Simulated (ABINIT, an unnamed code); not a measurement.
## ZrSe2 (P-3m1): changed settings of a GW run in ABINIT

What do changed inputs do to GW on ZrSe2 (P-3m1)?

Calculated with ABINIT 10.8.3; PBE and many-body steps on it, plane waves.

### 1. Starting point

It takes space group P-3m1 (No. 164, trigonal). Conventional cell: a = 3.766 Å, b = 3.766 Å, c = 6.150 Å, α = 90.00°, β = 90.00°, γ = 120.00°. Nearest to Zr lie 6 Se at 2.69 Å. Se has 3 Zr at 2.69 Å nearest. Farther neighbours and most contacts between anions are not listed.

 The runs that relaxed it are not among those shown.

### 2. Screening, 3×3×2 mesh, 227 bands, screening to 176.9 eV

This step: ABINIT 10.8.3; RPA screening on PBE, plane waves, norm-conserving pseudopotentials.

The RPA dielectric matrix is built and inverted for each q.

run.abi

```
acell 3*1.0 Angstrom
rprim 
  3.765999999623 0.000000000087 0.000000000000
  -1.882999999887 3.261451670282 0.000000000000
  0.000000000000 0.000000000000 6.150000000000
ntypat 2
znucl 40 34
natom 3
typat 1 2 2
xred 
  -0.000000000000 -0.000000000000 0.000000000000
  0.666666666667 0.333333333333 0.741954167904
  0.333333333333 0.666666666667 0.258045832096
pp_dirpath "pseudos"
pseudos "Zr.upf, Se.upf"
ecut 48
ngkpt 3 3 2
nshiftk 1
shiftk 0 0 0
kptopt 1
chksymbreak 0
istwfk *1
occopt 1
irdwfk 1
optdriver 3
nband 227
ecuteps 6.5
inclvkb 2
awtr 1
symchi 1
indata_prefix "in"
outdata_prefix "out"
tmpdata_prefix "tmp"
```

Launch:

```console
$ OMP_NUM_THREADS=1 mpirun -n 8 abinit run.abi > log
```

The program printed:

```text
.Version 10.8.3 of ABINIT. v10.8.2 released Aug 2026.

 Symmetries : space group P-3 m 1 (#164); Bravais hP (primitive hexag.)
[... echo of the input left out ...]
== DATASET  1 ==================================================================
-   mpi_nproc: 8, omp_nthreads: 1 (-1 if OMP is not activated)

--- !DatasetInfo
iteration_state: {dtset: 1, }
dimensions: {natom: 3, nkpt: 6, mband: 227, nsppol: 1, nspinor: 1, nspden: 1, mpw: 8104, }
cutoff_energies: {ecut:  48.0, pawecutdg:  -1.0, }
electrons: {nelect:   6.00000000E+01, charge:   0.00000000E+00, occopt:   1.00000000E+00, tsmear:   1.00000000E-02, }

 SCREENING: Calculation of the susceptibility and dielectric matrices

 Based on a program developped by R.W. Godby, V. Olevano, G. Onida, and L. Reining.
 Incorporated in ABINIT by V. Olevano, G.-M. Rignanese, and M. Torrent.
.Using double precision arithmetic ; gwpc =  8

[... cell and pseudopotentials left out ...]
--------------------------------------------------------------------------------

 ==== K-mesh for the wavefunctions ====
 Number of points in the irreducible wedge :     6
[... list of points left out ...]
 Together with 12 symmetry operations and time-reversal symmetry
 yields    18 points in the full Brillouin Zone.

 ==== Q-mesh for the screening function ====
 Number of points in the irreducible wedge :     6
[... list of points left out ...]
 Together with 12 symmetry operations and time-reversal symmetry
 yields    18 points in the full Brillouin Zone.

 setmesh: FFT mesh size selected  =    27x   27x   50
          total number of points  =        36450

 vcoul_init : cutoff-mode = AUXILIARY_FUNCTION
 q-points for optical limit:   1
     1)      0.000010    0.000020    0.000030

- screening: taking advantage of time-reversal symmetry
- Maximum band index for partially occupied states nbvw = 30
- Remaining bands to be divided among processors   nbcw = 197
- Number of bands treated by each node ~24

 Number of electrons calculated from density =   60.0000; Expected =   60.0000
 average of density, n =  0.117703
 r_s =    1.2658
 omega_plasma =   33.0940 [eV]

 calculating chi0 at frequencies [eV] :
  1    0.000000E+00    0.000000E+00
  2    0.000000E+00    3.309404E+01

--------------------------------------------------------------------------------
  q-point number  1        q = ( 0.000000, 0.000000, 0.000000) [r.l.u.]
--------------------------------------------------------------------------------
[... chi0 elements left out ...]
 For q-point:  0.000010 0.000020 0.000030
  dielectric constant =  33.2266
  dielectric constant without local fields =  38.3943

  Average fulfillment of the sum rule on Im[epsilon] for q-point    1 :     50.90  [%]
[... wings left out ...]
  q-point number  2        q = ( 0.333333, 0.000000, 0.000000) [r.l.u.]
--------------------------------------------------------------------------------
[... chi0 elements left out ...]
  Average fulfillment of the sum rule on Im[epsilon] for q-point    2 :     52.92  [%]

 [... 4 further q-points ...]
```

The job ended after 3 min (8 MPI ranks of Arm Neoverse N1, shared host; peak memory 2.6 GiB; 23 min of CPU time).

Numbers from this step:

```yaml
eps_infinity_with_local_fields_on_this_mesh_along_the_program_s_q_direction: 33.23
the_same_without_local_fields: 38.39
plasma_frequency: 33.09 eV
plane_waves_in_the_screening_matrix: 391
```

Local fields lower ε∞ by 13 %. On a Γ-centred mesh this coarse the value itself is usually too large, while a short band sum pulls it down.

### 3. Base

The self-energy is evaluated for the states that the input lists, and the levels follow from it, in one-shot runs by the linearised quasiparticle equation.

This step: G0W0 on PBE, plane waves, norm-conserving pseudopotentials.

Edit run.abi of step 2 so:

```diff
@@ -24,8 +24,17 @@
 irdwfk 1
-optdriver 3
+optdriver 4
 nband 227
+gwcalctyp 0
+ecutsigx 48
+symsigma 1
+nkptgw 2
+kptgw 
+  0.0000000000 0.0000000000 0.0000000000
+  0.3333333333 0.0000000000 0.5000000000
+bdgw 
+  28 32
+  29 32
 ecuteps 6.5
-inclvkb 2
-awtr 1
-symchi 1
+irdscr 1
+ppmodel 1
 indata_prefix "in"
```

The program printed:

```text
.Version 10.8.3 of ABINIT. v10.8.2 released Aug 2026.

 Symmetries : space group P-3 m 1 (#164); Bravais hP (primitive hexag.)
[... echo of the input left out ...]
== DATASET  1 ==================================================================
-   mpi_nproc: 8, omp_nthreads: 1 (-1 if OMP is not activated)

--- !DatasetInfo
iteration_state: {dtset: 1, }
dimensions: {natom: 3, nkpt: 6, mband: 227, nsppol: 1, nspinor: 1, nspden: 1, mpw: 8104, }
cutoff_energies: {ecut:  48.0, pawecutdg:  -1.0, }
electrons: {nelect:   6.00000000E+01, charge:   0.00000000E+00, occopt:   1.00000000E+00, tsmear:   1.00000000E-02, }

 SIGMA: Calculation of the GW corrections

 Based on a program developped by R.W. Godby, V. Olevano, G. Onida, and L. Reining.
 Incorporated in ABINIT by V. Olevano, G.-M. Rignanese, and M. Torrent.
.Using double precision arithmetic ; gwpc =  8

[... cell and pseudopotentials left out ...]
--------------------------------------------------------------------------------

 ==== K-mesh for the wavefunctions ====
 Number of points in the irreducible wedge :     6
[... list of points left out ...]
 Together with 12 symmetry operations and time-reversal symmetry
 yields    18 points in the full Brillouin Zone.

 ==== Q-mesh for screening function ====
 Number of points in the irreducible wedge :     6
[... list of points left out ...]
 Together with 12 symmetry operations and time-reversal symmetry
 yields    18 points in the full Brillouin Zone.

 vcoul_init : cutoff-mode = AUXILIARY_FUNCTION
 q-points for optical limit:   1
     1)      0.000010    0.000020    0.000030
 setmesh: FFT mesh size selected  =    40x   40x   75
          total number of points  =       120000

 Number of electrons calculated from density =   60.0000; Expected =   60.0000
 average of density, n =  0.117703
 r_s =    1.2658
 omega_plasma =   33.0940 [eV]

 === KS Band Gaps ===
  >>>> For spin  1
   Minimum direct gap =   1.0233 [eV], located at k-point      :   0.0000  0.0000  0.0000
   Fundamental gap    =   0.4749 [eV], Top of valence bands at :   0.0000  0.0000  0.0000
                                       Bottom of conduction at :   0.3333  0.0000  0.5000
 SIGMA fundamental parameters:
 PLASMON POLE MODEL  1
 number of plane-waves for SigmaX                 8101
 number of plane-waves for SigmaC and W            391
 number of plane-waves for wavefunctions          8101
 number of bands                                   227
 number of independent spin polarizations            1
 number of spinorial components                      1
 number of k-points in IBZ                           6
 number of q-points in IBZ                           6
 number of symmetry operations                      12
 number of k-points in BZ                           18
 number of q-points in BZ                           18
 number of frequencies for dSigma/dE                 9
 frequency step for dSigma/dE [eV]                0.25
 number of omega for Sigma on real axis              0
 max omega for Sigma on real axis  [eV]           0.00
 zcut for avoiding poles [eV]                     0.10

 EPSILON^-1 parameters (SCR file):
 dimension of the eps^-1 matrix on file            391
 dimension of the eps^-1 matrix used               391
 number of plane-waves for wavefunctions          8101
 number of bands                                   227
 number of q-points in IBZ                           6
 number of frequencies                               2
 number of real frequencies                          1
 number of imag frequencies                          1

 matrix elements of self-energy operator (all in [eV])

 Perturbative Calculation

--- !SelfEnergy_ee
iteration_state: {dtset: 1, }
kpoint     : [   0.000,    0.000,    0.000, ]
spin       : 1
KS_gap     :    1.023
QP_gap     :    1.752
Delta_QP_KS:    0.729
data: !SigmaeeData |
     Band     E0 <VxcDFT>   SigX SigC(E0)      Z dSigC/dE  Sig(E)    E-E0       E
       28   6.240 -14.863 -16.832   1.573   0.791  -0.264 -15.177  -0.314   5.926
       29   6.240 -14.863 -16.832   1.573   0.791  -0.264 -15.177  -0.314   5.926
       30   6.273 -14.739 -16.460   1.390   0.792  -0.263 -15.001  -0.262   6.011
       31   7.296 -13.994  -8.255  -5.144   0.785  -0.274 -13.527   0.467   7.763
       32   7.296 -13.994  -8.255  -5.144   0.785  -0.274 -13.527   0.467   7.763

--- !SelfEnergy_ee
iteration_state: {dtset: 1, }
kpoint     : [   0.333,    0.000,    0.500, ]
spin       : 1
KS_gap     :    1.573
QP_gap     :    2.256
Delta_QP_KS:    0.683
data: !SigmaeeData |
     Band     E0 <VxcDFT>   SigX SigC(E0)      Z dSigC/dE  Sig(E)    E-E0       E
       29   5.056 -13.810 -15.995   1.713   0.789  -0.268 -14.182  -0.373   4.684
       30   5.174 -14.126 -16.237   1.636   0.789  -0.268 -14.500  -0.375   4.800
       31   6.748 -13.119  -8.209  -4.519   0.791  -0.264 -12.810   0.309   7.056
       32   8.670 -14.961  -8.756  -5.530   0.777  -0.287 -14.436   0.525   9.194

== END DATASET(S) ==============================================================
================================================================================

 -outvars: echo values of variables after computation  --------
           etotal      0.0000000000E+00
            nband         227
             nkpt           6
          spgroup         164
 [... the other variables as echoed above ...]

 Calculation completed.
```

The job ended after 40 s (8 MPI ranks; peak memory 2.1 GiB).

Numbers from this step:

```yaml
g0w0_gap_on_the_points_computed: 1.045 eV
starting_gap_on_the_mesh: 0.4748 eV
k_of_the_valence_top: 0, 0, 0
k_of_the_conduction_bottom: 0.3333, 0, 0.5
z_at_the_valence_top: 0.792
z_at_the_conduction_bottom: 0.791
least_direct_g0w0_gap_on_the_computed_points: 1.752 eV
```

The gap on the mesh goes from 0.47 eV to 1.04 eV, a correction of +0.57 eV.

### 4. Exchange cutoff

Edit run.abi of step 3 so:

```diff
@@ -27,3 +27,3 @@
 gwcalctyp 0
-ecutsigx 48
+ecutsigx 96
 symsigma 1
```

The program printed:

```text
.Version 10.8.3 of ABINIT. v10.8.2 released Aug 2026.

 Symmetries : space group P-3 m 1 (#164); Bravais hP (primitive hexag.)
[... echo of the input left out ...]
== DATASET  1 ==================================================================
-   mpi_nproc: 8, omp_nthreads: 1 (-1 if OMP is not activated)

--- !DatasetInfo
iteration_state: {dtset: 1, }
dimensions: {natom: 3, nkpt: 6, mband: 227, nsppol: 1, nspinor: 1, nspden: 1, mpw: 8104, }
cutoff_energies: {ecut:  48.0, pawecutdg:  -1.0, }
electrons: {nelect:   6.00000000E+01, charge:   0.00000000E+00, occopt:   1.00000000E+00, tsmear:   1.00000000E-02, }

 SIGMA: Calculation of the GW corrections

 Based on a program developped by R.W. Godby, V. Olevano, G. Onida, and L. Reining.
 Incorporated in ABINIT by V. Olevano, G.-M. Rignanese, and M. Torrent.
.Using double precision arithmetic ; gwpc =  8

[... cell and pseudopotentials left out ...]
--------------------------------------------------------------------------------

 ==== K-mesh for the wavefunctions ====
 Number of points in the irreducible wedge :     6
[... list of points left out ...]
 Together with 12 symmetry operations and time-reversal symmetry
 yields    18 points in the full Brillouin Zone.

 ==== Q-mesh for screening function ====
 Number of points in the irreducible wedge :     6
[... list of points left out ...]
 Together with 12 symmetry operations and time-reversal symmetry
 yields    18 points in the full Brillouin Zone.

 vcoul_init : cutoff-mode = AUXILIARY_FUNCTION
 q-points for optical limit:   1
     1)      0.000010    0.000020    0.000030
 setmesh: FFT mesh size selected  =    48x   48x   90
          total number of points  =       207360

 Number of electrons calculated from density =   60.0000; Expected =   60.0000
[...]
number of omega for Sigma on real axis              0
 max omega for Sigma on real axis  [eV]           0.00
 zcut for avoiding poles [eV]                     0.10

 EPSILON^-1 parameters (SCR file):
 dimension of the eps^-1 matrix on file            391
 dimension of the eps^-1 matrix used               391
 number of plane-waves for wavefunctions          8101
 number of bands                                   227
 number of q-points in IBZ                           6
 number of frequencies                               2
 number of real frequencies                          1
 number of imag frequencies                          1

 matrix elements of self-energy operator (all in [eV])

 Perturbative Calculation

--- !SelfEnergy_ee
iteration_state: {dtset: 1, }
kpoint     : [   0.000,    0.000,    0.000, ]
spin       : 1
KS_gap     :    1.023
QP_gap     :    1.781
Delta_QP_KS:    0.758
data: !SigmaeeData |
     Band     E0 <VxcDFT>   SigX SigC(E0)      Z dSigC/dE  Sig(E)    E-E0       E
       28   6.240 -14.863 -16.873   1.573   0.791  -0.264 -15.209  -0.346   5.894
       29   6.240 -14.863 -16.873   1.573   0.791  -0.264 -15.209  -0.346   5.894
       30   6.273 -14.739 -16.499   1.390   0.792  -0.263 -15.032  -0.293   5.980
[...]
--- !SelfEnergy_ee
iteration_state: {dtset: 1, }
kpoint     : [   0.333,    0.000,    0.500, ]
spin       : 1
KS_gap     :    1.573
QP_gap     :    2.274
Delta_QP_KS:    0.701
data: !SigmaeeData |
     Band     E0 <VxcDFT>   SigX SigC(E0)      Z dSigC/dE  Sig(E)    E-E0       E
[...]
31   6.748 -13.119  -8.217  -4.519   0.791  -0.264 -12.816   0.303   7.050
       32   8.670 -14.961  -8.762  -5.530   0.777  -0.287 -14.441   0.520   9.190

== END DATASET(S) ==============================================================
================================================================================

 -outvars: echo values of variables after computation  --------
           etotal      0.0000000000E+00
            nband         227
             nkpt           6
          spgroup         164
 [... the other variables as echoed above ...]

 Calculation completed.
```

The job ended after 39 s (8 MPI ranks; peak memory 2.5 GiB; 5.2 min of CPU time).

This step gave:

```
G0W0 gap on the points computed              : 1.070 eV
starting gap on the mesh                     : 0.4748 eV
k of the valence top                         : 0, 0, 0
k of the conduction bottom                   : 0.3333, 0, 0.5
Z at the valence top                         : 0.792
Z at the conduction bottom                   : 0.791
least direct G0W0 gap on the computed points : 1.781 eV
```

### 5. More bands than the file holds

Edit run.abi of step 4 so:

```diff
@@ -25,5 +25,5 @@
 optdriver 4
-nband 227
+nband 1545
 gwcalctyp 0
-ecutsigx 96
+ecutsigx 48
 symsigma 1
```

The program printed:

```text
.Version 10.8.3 of ABINIT. v10.8.2 released Aug 2026.

 Symmetries : space group P-3 m 1 (#164); Bravais hP (primitive hexag.)
================================================================================
 Values of the parameters that define the memory need of the present run
     intxc =       0    ionmov =       0      iscf =       7    lmnmax =       6
     lnmax =       6     mgfft =      75  mpssoang =       3    mqgrid =    3625
     natom =       3  nloc_mem =       1    nspden =       1   nspinor =       1
    nsppol =       1      nsym =      12    n1xccc =    2501    ntypat =       2
    occopt =       1   xclevel =       2
-    mband =        1545        mffmem =           1         mkmem =           1
       mpw =        8104          nfft =      172800          nkpt =           6
================================================================================
  Rough estimation (10% accuracy) of disk space for files :
================================================================================

--------------------------------------------------------------------------------
------------- Echo of variables that govern the present computation ------------
--------------------------------------------------------------------------------
 -outvars: echo values of preprocessed input variables --------
            acell      1.8897261259E+00  1.8897261259E+00  1.8897261259E+00 Bohr

             bdgw          28      32      29      32
      chksymbreak           0
             ecut      4.80000000E+01 Hartree
          ecuteps      6.50000000E+00 Hartree
         ecutsigx      4.80000000E+01 Hartree
          ecutwfn      4.80000000E+01 Hartree
-          fftalg         312
           irdscr           1
           irdwfk           1

[...]
R(1)=  7.1167086  0.0000000  0.0000000  G(1)=  0.1405144  0.0811260  0.0000000
 R(2)= -3.5583543  6.1632504  0.0000000  G(2)=  0.0000000  0.1622520  0.0000000
 R(3)=  0.0000000  0.0000000 11.6218157  G(3)=  0.0000000  0.0000000  0.0860451
 Unit cell volume ucvol=  5.0975674E+02 bohr^3
 Angles (23,13,12)=  9.00000000E+01  9.00000000E+01  1.20000000E+02 degrees

--- Pseudopotential description ------------------------------------------------
- Zr Generated using ONCVPSP code by D. R. Hamann
- 40.00000  12.00000  171031                  znucl, zion, pspdat
12 -101130 2 -1 1622                          pspcod,pspxc,lmax,lloc,mmax
     nproj     2     2     2
  pspatm : epsatm=   18.79874225
         --- l  ekb(1:nproj) -->
[...]
pspatm: atomic psp has been read  and splines computed

- Se Generated using ONCVPSP code by D. R. Hamann
- 34.00000  24.00000  171031                  znucl, zion, pspdat
12 -101130 2 -1 1214                          pspcod,pspxc,lmax,lloc,mmax
     nproj     2     2     2
  pspatm : epsatm=   25.39064422
         --- l  ekb(1:nproj) -->
[...]
1   -7.179526   -2.430107
             2  -10.025082   -4.447563
 pspatm: atomic psp has been read  and splines computed

   4.17480184E+03                                ecore*ucvol(ha*bohr**3)
--------------------------------------------------------------------------------

--- !ERROR
message: |
    Number of bands stored WFK file is less than required.
    WFK mband: 565, self-energy nband: 1545

--- !ERROR
message: |
    Number of bands stored WFK file is less than required.
    WFK mband: 565, self-energy nband: 1545

--- from the log ---
Number of bands stored WFK file is less than required.
    WFK mband: 565, self-energy nband: 1545
#4  0xc5d3cb3c651f in ???
#5  0xc5d3cb3cce13 in ???
#6  0x56821ffe6573 in __libc_start_call_main
#7  0x56821ffe6657 in __libc_start_main_impl
#8  0xc5d3cb3c206f in ???
#9  0xffffffffffffffff in ???
#6  0x484c62ff6573 in __libc_start_call_main
#7  0x484c62ff6657 in __libc_start_main_impl
#8  0xb2038138206f in ???
#9  0xffffffffffffffff in ???
```

Wall time 3.9 s (8 MPI ranks); peak memory 0.36 GiB.

The run stopped with an error after 3.9 s.

The program's words: Number of bands stored WFK file is less than required. WFK mband: 565, self-energy nband: 1545 #6  0x56821ffe6573 in __libc_start_call_main #7  0x56821ffe6657 in __libc_start_main_impl #6  0x484c62ff6573 in __libc_start_call_main #7  0x484c62ff6657 in __libc_start_main_impl

The fault put into this input: more bands than the file holds.

### 6. Side by side

Times are wall times on 8 MPI ranks of Arm Neoverse N1, shared host, good to a factor of about two. A run's time includes the screening step that it read.

```csv
run,mesh,bands,screening cutoff (eV),DFT gap (eV),gap on the mesh (eV),direct (eV),ε∞ used,time
base,3×3×2,227,176.9,0.475,1.045,1.752,33.23,3.7 min
exchange cutoff,3×3×2,227,176.9,0.475,1.070,1.781,33.23,3.6 min
```

### 7. Results

```json
{
  "base": "1.045 eV",
  "exchange cutoff": "1.070 eV",
  "known limits": "not at the basis limit; mesh may overstate the screening; no spin-orbit coupling; coarse k mesh"
}
```

In words: Exchange cutoff: +0.025 eV against base (keys changed: ecutsigx). Bands and cutoff are finite, so the gap is not at the basis limit. The miss can reach some tenths of an eV and take either sign; the mesh is an error of its own. In the G0W0 runs levels were corrected at 2 k points alone, so a gap called «on the mesh» is the least over those, and an edge elsewhere would be missed. A denser mesh or path gives a starting gap of 0.19 eV: the GW mesh misses a band edge, so its gaps are not the fundamental one. The 3×3×2 mesh is coarse for this cell, which bears on the long-range parts of exchange and screening. For the PBE start: The RPA ε∞ on this mesh reaches over 25; with a narrow direct gap a coarse mesh can overstate it, and the correction is then too small. The many-body steps are scalar-relativistic: spin-orbit coupling is not in them.

[Paths, hosts, dates, memory and timing lines, banners, echoed tables and standing remarks are left out of the program output.]

[Logs are printed without paths, hosts, clocks, repeated set-up lines and the standing remarks that a program may print on its own settings, such as how far it seeks lower states.]

[Runs of the session that timed out or met a known fault of the program may be left out.]

[Hosts, paths, dates, database ids (printed as entryN), source tags and the programs' standing remarks are cut or masked in the printed files.]

[G0W0 gaps are taken among the corrected bands and points alone; a level outside them can change the order at an edge.]

[Where the unnamed code stands beside ABINIT at settings called matched, ABINIT's density can come from a denser mesh and the files from another edition; pairs whose starting gaps differed by over 0.03 eV were left out, so agreement reads better than it is.]
